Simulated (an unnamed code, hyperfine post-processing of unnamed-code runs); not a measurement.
# From spin density to shift: 29Si in LiFeSi2O6

A spin-polarised calculation (DFT, PBEsol+U, plane-wave PAW, default files (PAW set soft_2), collinear spin, scalar-relativistic; the unnamed code) with all Fe moments parallel (S = 2.5 each) puts a spin density ρ↑ − ρ↓ of 0.2773 e/Å³, counted along the moments, at one Si nucleus (2 Fe through links of 120 to 124° (2)). Take g = 2, spin-only moments and Θ = 0 K (a pure Curie law); γ/2π of 29Si is -8.4655 MHz/T.

**Task.** Find the contact field, the hyperfine constant and the contact shift at 320 K and 400 K, supposing that the crystal is a paramagnet with these local moments at both.

1. A spin density ρ_s carries a moment density μB ρ_s, and the contact field is B_c = (2μ₀/3) μB ρ_s. For 1 e/Å³ that is 7.769 T, so B_c = 2.154 T.

2. With H = A S·I summed over the ions, A = γB_c/(2πS) = -8.4655 × 2.154 / 2.5 = -7.29 MHz.

3. In a field B0 the paramagnet reaches only a fraction of saturation, M/M_sat = g μB (S + 1) B0 / [3 k_B (T − Θ)]. At 320 K this is 4.8979e-03 per tesla, or 3.45 % at 7.05 T.

4. The shift is that fraction of B_c over B0, so B0 drops out: δ = 2.154 × 4.8979e-03 × 10⁶ = 10600 ppm at 320 K.

5. At 400 K it scales by (320 − Θ)/(400 − Θ) = 0.800, to 8440 ppm.

6. The sign says that the spin at the nucleus is parallel to the Fe moments, as where half-filled orbitals delocalise onto the site. Over this level and the 2 others of the session's ladder with the same moment and an open gap (any hybrids aside), the field runs from 1.90 to 2.15 T. Orbital and pseudocontact parts are not included.

Cost of the run (unnamed code, SCF and fields at the nuclei, PBEsol+U, spin-polarised, LiFeSi2O6, 20 atoms, k-mesh 4×4×2, cutoff 420 eV): 35 s of wall time on 4 threads of Arm Neoverse V2, shared host.

[Hosts, paths, dates, database ids (printed as entryN), source tags and the programs' standing remarks are cut or masked in the printed files.]
